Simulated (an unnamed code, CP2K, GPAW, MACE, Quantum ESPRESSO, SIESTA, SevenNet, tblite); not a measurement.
## Rock-salt LaS, size series (64 atoms): runs against a plane-wave reference

The cell holds 64 atoms: 32 La and 32 S. Cell: a = 11.708 Å, b = 11.708 Å, c = 11.708 Å, α = 90.0°, β = 90.0°, γ = 90.0°. It derives from LaS (rock-salt), repeated 2×2×2. Rock-salt LaS (a = 5.854 Å), 2 x 2 x 2 conventional cells; every coordinate displaced by a Gaussian of 0.03 Å. Then every atom was moved at random, 0.05 Å r.m.s. a Cartesian component.

Geometry: as built.

The reference, a calculation:

```
method                 : Kohn-Sham DFT, PBE, SSSP efficiency 1.3.0 pseudopotentials, plane waves (Quantum ESPRESSO 7.5); sssp-pbe-1.3.0-efficiency, cutoffs 60/480 Ry, Γ point
r.m.s. force component : 0.4581 eV/Å
longest force          : 1.866 eV/Å
pressure               : 3.432 GPa
time                   : 26 min on 4 MPI ranks of Arm Neoverse N1, shared host
CPU time               : 1.8 h
```

Runs, in no order:
A. MACE MPA-0 medium potential: machine-learned interatomic potential MACE MPA-0 medium, trained on PBE(+U) plane-wave data
B. tblite GFN1-xTB: GFN1-xTB tight binding, diagonalisation
C. CP2K PBE, DZVP-MOLOPT-SR, 300/50 Ry, diagonalisation: Kohn-Sham DFT, PBE, GTH-PBE pseudopotentials, Gaussian and plane waves, DZVP-MOLOPT-SR-GTH, diagonalisation

Q: Order them from the smallest to the largest r.m.s. force difference.

C, A, B.

| run | Δ force, r.m.s. (meV/Å) | share of r.m.s. force (%) |
| --- | --- | --- |
| C. CP2K PBE, DZVP-MOLOPT-SR, 300/50 Ry, diagonalisation | 55.5 | 12.1 |
| A. MACE MPA-0 medium potential | 82.5 | 18.0 |
| B. tblite GFN1-xTB | 248 | 54.1 |

Periodic xTB results under one method name differ between programs and library versions. Machine-learned potentials mimic data converged in k, so the reference's own k-point error enters their differences. The electronic-structure runs sample only Γ, in a cell whose shortest periodic width is 12 Å, which is coarse for a cell with partly filled levels.

[Logs are printed without paths, hosts, clocks, repeated set-up lines and the standing remarks that a program may print on its own settings, such as how far it seeks lower states.]

[Hosts, paths, dates, database ids (printed as entryN), source tags and the programs' standing remarks are cut or masked in the printed files.]
